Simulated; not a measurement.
# Bands by layer and vacuum level of monolayer Hf3Te2, part 2 of 2

Aim: the bands that angle-resolved photoemission would see on monolayer Hf3Te2, and the vacuum level.

DFT, PBEsol, plane-wave PAW, default files, scalar-relativistic (the session's first sound run).

So far, work function, upper face (eV): step 3 (relaxing the atoms) 4.06.

### 4. Layer-resolved bands, DOS and potential (continued)

Sums over each group's atoms; left-over states aren't shared out by site; the window's lower edge cuts through Hf 5p, whose entries are artefacts of the cut. Site centres, by row:

```tsv
group	element	shell	occupied states	centre of occupied part (eV)	centre up to the window's top (eV)
layer 1	Te	5s	1.707	-10.94	-10.64
layer 1	Te	5p	4.209	-3.518	-3.122
layer 1	Te	4d	0.003158	-4.447	-2.18
layer 2	Hf	6s	0.6919	-5.81	-4.595
layer 2	Hf	5p	0.2241	-29.88	-29.88
layer 2	Hf	5d	3.206	-2.696	-1.1
layer 2	Hf	4f	14	-11.84	-11.84
layer 3	Hf	6s	0.745	-4.317	-3.922
layer 3	Hf	5p	3.608	-29.87	-29.87
layer 3	Hf	5d	3.115	-1.856	-0.824
layer 3	Hf	4f	13.99	-11.32	-11.32
other layers	Hf	6s	0.6919	-5.81	-4.595
other layers	Hf	5p	0.2241	-29.88	-29.88
other layers	Hf	5d	3.206	-2.696	-1.1
other layers	Hf	4f	14	-11.84	-11.84
other layers	Te	5s	1.707	-10.94	-10.64
other layers	Te	5p	4.209	-3.518	-3.122
other layers	Te	4d	0.003158	-4.447	-2.18
```

Window up to 2.3 eV; the window's lower edge cuts through Hf 5p, whose entries are artefacts of the cut. Shell moments, by row:

```tsv
element	shell	occupied states an atom	centre of occupied part (eV)	rms width of occupied part (eV)	centre up to the window's top (eV)	rms width up to the window's top (eV)
Te	5s	1.707	-10.94	2.523	-10.64	3.136
Te	5p	4.209	-3.518	1.682	-3.122	2.104
Hf	6s	0.7096	-5.287	4.057	-4.376	4.416
Hf	5p	1.352	-29.87	0.09314	-29.87	0.09314
Hf	6p*	0.1878	-2.827	2.955	-0.5753	3.013
Hf	5d	3.176	-2.421	2.974	-1.016	2.976
Hf	4f	14	-11.67	0.3208	-11.67	0.3484
```

Shapes are the site's partial DOS without matrix elements, which overweights lines from ligand s bands. Emission peaks, by row:

```tsv
line	energy (eV)	height (%)
Hf L-beta5	-1.3	100
```

Table of broadened DOS, unweighted empty DOS by E, zero at the Fermi level; read off at these points:

```tsv
E (eV)	broadened DOS, unweighted empty DOS (states/eV/cell)
-0.93	1.7e-5
-0.82	1.3e-4
-0.72	7.9e-4
-0.62	0.00387
-0.53	0.0156
-0.42	0.0514
-0.33	0.140
-0.23	0.316
-0.12	0.599
-0.03	0.961
0.07	1.33
0.17	1.62
0.28	1.82
0.38	1.96
0.47	2.13
0.57	2.37
0.68	2.64
0.78	2.89
0.88	3.06
0.97	3.23
1.07	3.47
1.18	3.82
1.27	4.21
1.38	4.49
1.48	4.55
1.57	4.37
1.68	4.03
```

The spectra weight each projected shell by its atomic cross section (Dirac–Hartree–Slater) and angular factor, for linear light with the analyser at 0° from the polarisation. Broadening, on top of any smearing of the DOS itself: a Gaussian of 0.2 eV and a Lorentzian of 0.05 eV plus 0.05 times the binding energy (full widths), Fermi edge at 77 K. Each atom is damped by exp[−depth/(λ cos θ)], θ = 45° from the normal, λ from the universal curve. Curves are cut 10 eV under the photon energy, above any shell that the free atom's threshold puts out of reach, or at the lower edge of the window: 10.4 eV at 21.2 eV, 30 eV at 150 eV, 30 eV at 1486.7 eV, 30 eV at 2150 eV and 30 eV at 9251.7 eV. A star in tables and legends marks shells that hold the states left over by the projection (0.5 % of the filled ones), a stand-in for orbitals that the files don't project on. Dipole terms alone, which is rough above 3 keV; no background, satellites or final-state effects.

Share of each shell in the spectrum's area (%), by photon energy:

```tsv
shell	21.2 eV	150 eV	1486.7 eV	2150 eV	9251.7 eV
Te 5s	0.0	1.1	1.3	2.1	17.1
Te 5p	37.6	0.7	2.1	3.4	13.3
Hf 6s	0.0	0.1	0.2	0.3	3.2
Hf 5p	0.0	0.3	2.0	3.6	25.1
Hf 5d	62.1	0.6	3.2	5.0	10.6
Hf 4f	0.0	97.3	91.2	85.5	30.5
```

The window's lower edge cuts through Hf 5p, so the shares at energies that reach it are artefacts of the cut.

Regions along c: top from 11.6 to 17.6 Å, middle from 9.5 to 11.6 Å.

States with weight above 0.08 nearest the zero at M of the zone, within the window kept, -6.1 to 2.6 eV (levels that the program groups as degenerate share a row):

```tsv
E (eV)	weight, total	weight, top	weight, middle
-4.69	2.00	0.99	0.03
-4.69	2.00	0.99	0.02
-3.71	1.00	0.44	0.11
-2.80	1.00	0.48	0.04
-2.37	1.00	0.13	0.74
-0.66	2.00	0.41	1.18
-0.12	2.00	0.40	1.19
0.97	1.00	0.46	0.08
2.02	1.00	0.38	0.24
```

States with weight above 0.08 nearest the zero at Γ of the zone, within the window kept, -6.1 to 2.6 eV (levels that the program groups as degenerate share a row):

```tsv
E (eV)	weight, total	weight, top	weight, middle
-2.36	1.00	0.29	0.41
-1.43	2.00	0.96	0.07
-1.38	2.00	0.98	0.04
-1.06	1.00	0.46	0.08
1.24	1.00	0.30	0.40
1.30	2.00	0.38	1.25
1.61	1.00	0.41	0.16
2.13	1.00	0.23	0.55
2.27	1.00	0.43	0.11
2.43	1.00	0.47	0.07
```

States with weight above 0.08 nearest the zero at X of the zone, within the window kept, -6.1 to 2.6 eV (levels that the program groups as degenerate share a row):

```tsv
E (eV)	weight, total	weight, top	weight, middle
-2.29	1.00	0.44	0.12
-2.13	1.00	0.25	0.50
-1.82	1.00	0.48	0.03
-1.33	1.00	0.35	0.29
-0.82	1.00	0.27	0.47
-0.19	1.00	0.30	0.40
-0.07	1.00	0.17	0.65
1.46	1.00	0.37	0.26
2.23	1.00	0.30	0.40
2.36	1.00	0.29	0.42
```

The largest force component on a free atom is 0.139 eV/Å. The relaxation held a dispersion term that this run leaves out, so the two needn't agree; the term doesn't enter the levels. The work function differs by 0.04 eV from that of the relaxation's coarser mesh, a measure of the mesh error. At the Fermi level the DOS is 2.18 states/eV a cell, and on the broadened curves Hf 5d holds 87 % of the total there.

### 5. With spin–orbit coupling

This step: DFT, PBEsol, plane-wave PAW, default files, with spin-orbit coupling.

Spin–orbit coupling splits and shifts levels of heavy atoms, so the bands are solved again with spinors.

Contents of input.yaml:

```yaml
crystal:
  lattice:
    - [3.6259211392, 0.0, 0.0]
    - [0.0, 3.6259211392, 0.0]
    - [0.0, 0.0, 21.0823554049]
  atoms:
    - { symbol: Te, position: [0.0, 0.0, 0.642860335] }
    - { symbol: Hf, position: [0.5, 0.5, 0.5800903855] }
    - { symbol: Hf, position: [0.0, 0.0, 0.5] }
    - { symbol: Hf, position: [0.5, 0.5, 0.4199096145] }
    - { symbol: Te, position: [0.0, 0.0, 0.357139665] }
kpoints:
  mp_grid: { grid: [10, 10, 1] }
  band_path:
    path: [[0.5, 0.5, 0.0], [0.0, 0.0, 0.0], [0.5, 0.0, 0.0], [0.5, 0.5, 0.0]]
    npoints: 20
scf:
  occupations: { method: fermi_dirac, width: 0.05 }
  n_extra_bands: 16
hamiltonian:
  xc: pbesol
  pseudopotentials: { kind: paw_fr }
output:
  forces: true
  write_potential: true
  volumetric_format: []
  fatbands: true
magnetization:
  noncollinear: true
  spin_orbit: true
```

On the command line:

```
dft run input.yaml --threads 4 --pin off --max-ram 8192MiB --backend cpu --events-out ev --progress --plain --runs-dir out
```

Wall time 84 s (4 threads of AMD EPYC 9B45 (Zen 5), shared host); peak memory 3.2 GiB; 5.5 min of CPU time.

Numbers from this step:

```
free energy               : -60660.0624 eV
energy at zero smearing   : -60660.0538 eV
Fermi energy              : 4.825 eV
work function, upper face : 4.002 eV
work function, lower face : 4.002 eV
```

The electronic bands at the labelled points (eV, zero at the Fermi level; # counts the bands kept):

```tsv
point	#15	#16	#17	#18	#19	#20	#21	#22
M	-0.57	-0.57	-0.23	-0.23	-0.08	-0.08	0.97	0.97
halfway	-0.53	-0.53	-0.36	-0.36	0.16	0.16	1.23	1.23
Γ	-1.03	-1.03	1.16	1.16	1.16	1.16	1.51	1.51
halfway	-0.27	-0.27	0.52	0.52	0.86	0.86	0.95	0.95
X	-0.85	-0.85	-0.20	-0.20	-0.06	-0.06	1.45	1.45
halfway	-1.13	-1.13	-0.57	-0.57	-0.17	-0.17	0.93	0.93
M	-0.57	-0.57	-0.23	-0.23	-0.08	-0.08	0.97	0.97
```

Side by side:

```tsv
quantity	this run	base run	difference
work function, upper face (eV)	4.002	4.0223	-0.0203
work function, lower face (eV)	4.002	4.0223	-0.0203
```

Of the bands kept, 4 cross the Fermi level on this path (spinor bands, one electron each).

### 6. Density and potential on the grid

This step: DFT, PBEsol, plane-wave PAW, default files, scalar-relativistic.

The density, the localisation function and the potential are written on the grid, to look at the bonding.

Contents of input.yaml:

```yaml
crystal:
  lattice:
    - [3.6259211392, 0.0, 0.0]
    - [0.0, 3.6259211392, 0.0]
    - [0.0, 0.0, 21.0823554049]
  atoms:
    - { symbol: Te, position: [0.0, 0.0, 0.642860335] }
    - { symbol: Hf, position: [0.5, 0.5, 0.5800903855] }
    - { symbol: Hf, position: [0.0, 0.0, 0.5] }
    - { symbol: Hf, position: [0.5, 0.5, 0.4199096145] }
    - { symbol: Te, position: [0.0, 0.0, 0.357139665] }
kpoints:
  mp_grid: { grid: [10, 10, 1] }
scf:
  occupations: { method: fermi_dirac, width: 0.05 }
  n_extra_bands: 8
hamiltonian:
  xc: pbesol
  pseudopotentials: { kind: paw }
output:
  forces: true
  write_density: true
  write_potential: true
  elf: true
  volumetric_format: npy
```

The job ended after 2.3 s (4 threads; peak memory 0.93 GiB).

This step gave:

```yaml
free_energy: -60600.0951 eV
energy_at_zero_smearing: -60600.0865 eV
fermi_energy: 4.813 eV
work_function_upper_face: 4.022 eV
work_function_lower_face: 4.022 eV
```

ELF in the ca plane at fractional y = 0.000, with atoms of Te and Hf within 0.2 Å of it. It is the smooth field of the valence electrons, not physical close to the nuclei.

Values, 5 rows by 16 columns, each cell a mean:
```
0.00 0.00 0.00 0.00 0.03 0.43 0.66 0.21 0.46 0.30 0.74 0.33 0.47 0.20 0.62 0.51
0.00 0.00 0.00 0.00 0.01 0.13 0.48 0.51 0.49 0.41 0.23 0.38 0.48 0.51 0.51 0.17
0.00 0.00 0.00 0.00 0.00 0.02 0.14 0.29 0.32 0.60 0.41 0.60 0.35 0.30 0.17 0.03
0.00 0.00 0.00 0.00 0.01 0.21 0.60 0.51 0.53 0.33 0.30 0.31 0.52 0.50 0.61 0.27
0.00 0.00 0.00 0.00 0.04 0.47 0.65 0.11 0.41 0.32 0.81 0.37 0.44 0.10 0.58 0.55
```
Columns run along c (16.0 Å, from fractional 0.01 to 0.77 of the cell), rows up along a (3.6 Å). Atoms in or near the plane, at fractional coordinates: Te at (0.64, 0.00), Hf at (0.50, 0.00), Te at (0.36, 0.00).

Valence density in the ca plane at fractional y = 0.000, with atoms of Te and Hf within 0.2 Å of it. It is the smooth field of the valence electrons, not physical close to the nuclei.

Ten steps, logarithmic in the rise over the least value, from '0' (0 e/Å³) to '9' (27 e/Å³), each cell a mean:
```
00000000000000000136875211369973112478631000
00000000000000000123443211145641111245321000
00000000000000000011221111112211111122110000
00000000000000000000111111111111111111000000
00000000000000000000000011111111110000000000
00000000000000000001111111111111111111100000
00000000000000000012322111123321111223210000
00000000000000000125664211257762112366521000
00000000000000000136885211379973112588731000
```
Columns run along c (16.0 Å, from fractional 0.01 to 0.77 of the cell), rows up along a (3.6 Å). Atoms in or near the plane, at fractional coordinates: Te at (0.64, 0.00), Hf at (0.50, 0.00), Te at (0.36, 0.00).

Electrostatic potential energy in the ca plane at fractional y = 0.000, with atoms of Te and Hf within 0.2 Å of it. With pseudopotentials it is smooth inside the atoms' cores, unlike the true potential.

Ten even steps from '0' (-26 eV) to '9' (12 eV), each cell a mean:
```
99999999999999998738995477300003674499836899
99999999999999998853543687620025786345357899
99999999999999999886556888875567888755678999
99999999999999999988888888888888888888889999
99999999999999999988888888888888888888889999
99999999999999999887777888887788888877788999
99999999999999998874335788753357887533468899
99999999999999998745874577510004775378547899
99999999999999998639996376300002674599946899
```
Columns run along c (16.0 Å, from fractional 0.01 to 0.77 of the cell; values clipped at the 3rd and 97th percentile), rows up along a (3.6 Å). Atoms in or near the plane, at fractional coordinates: Te at (0.64, 0.00), Hf at (0.50, 0.00), Te at (0.36, 0.00).

### 7. Other settings: scf.mixing.algorithm = "msr1" and scf.mixing.beta = 0.2

This step: DFT, PBEsol, plane-wave PAW, default files, scalar-relativistic; changed: scf.mixing.algorithm = "msr1", scf.mixing.beta = 0.2.

Some settings are changed to see whether the read-outs move.

Changes to input.yaml since step 6:

```diff
@@ -16,2 +16,3 @@
   n_extra_bands: 8
+  mixing: { algorithm: msr1, beta: 0.2 }
 hamiltonian:
@@ -21,5 +22,8 @@
   forces: true
-  write_density: true
   write_potential: true
-  elf: true
-  volumetric_format: npy
+  volumetric_format: []
+  dos:
+    projected: true
+    de: 0.05
+    e_range: [-30, 12]
+    method: { smearing: { sigma: 0.15, scheme: gaussian } }
```

Elapsed: 2.4 s, on 4 threads; peak memory 0.93 GiB; 8.8 s of CPU time.

This step gave:

```yaml
smearing_term_ts: 0.01721 eV
```

The work function move by 0.00 eV at most against the base run, and the converged energy is the same to the last digits.

### 8. Outcome

```yaml
work_function: 4.02 eV
hf_5d_centre_of_the_filled_part_above_minus_10_ev_from_the_plotted_curve_layer_3: -1.56 eV
```

**Reading.** The Fermi level of monolayer Hf3Te2 lies 4.02 eV below the vacuum. At 21.2 eV the valence spectrum has its highest listed peaks within 9.95 eV at 0.5 eV (Hf 5d), 0.9 eV (Hf 5d), 2.1 eV (Hf 5d), 3.4 eV (Te 5p) and 4.3 eV (Te 5p). At 1486.7 eV the valence spectrum has its highest listed peak within 13 eV at 11.8 eV (Hf 4f). The shell named is the one with most of the intensity, cross sections included, not always the one with most states there. In the main run, from 1486.7 eV towards hard X-rays the Te 5s share grows by 16 points, as its cross section falls more slowly with photon energy than those of the shells it gains on. With spin-orbit coupling on, the work function moves from 4.02 to 4.00 eV. The structure comes from a computed Materials Project entry, not from a measurement. Semilocal functionals put filled localised shells such as Hf 4f too near the top of the filled states. The window's lower edge cuts through the Hf 5p line, so its counts, centres and shares of the area are artefacts of the cut. Small or evenly spaced maxima in the DOS and spectra can be ripples of the k-mesh.

[Logs are printed without paths, hosts, clocks, repeated set-up lines and the standing remarks that a program may print on its own settings, such as how far it seeks lower states.]

[Hosts, paths, dates, database ids (printed as entryN), source tags and the programs' standing remarks are cut or masked in the printed files.]

[Maps of the electrostatic potential energy from the program leave out the sawtooth potential of an applied field or a dipole correction, so their vacuum need not be flat; work functions include it.]
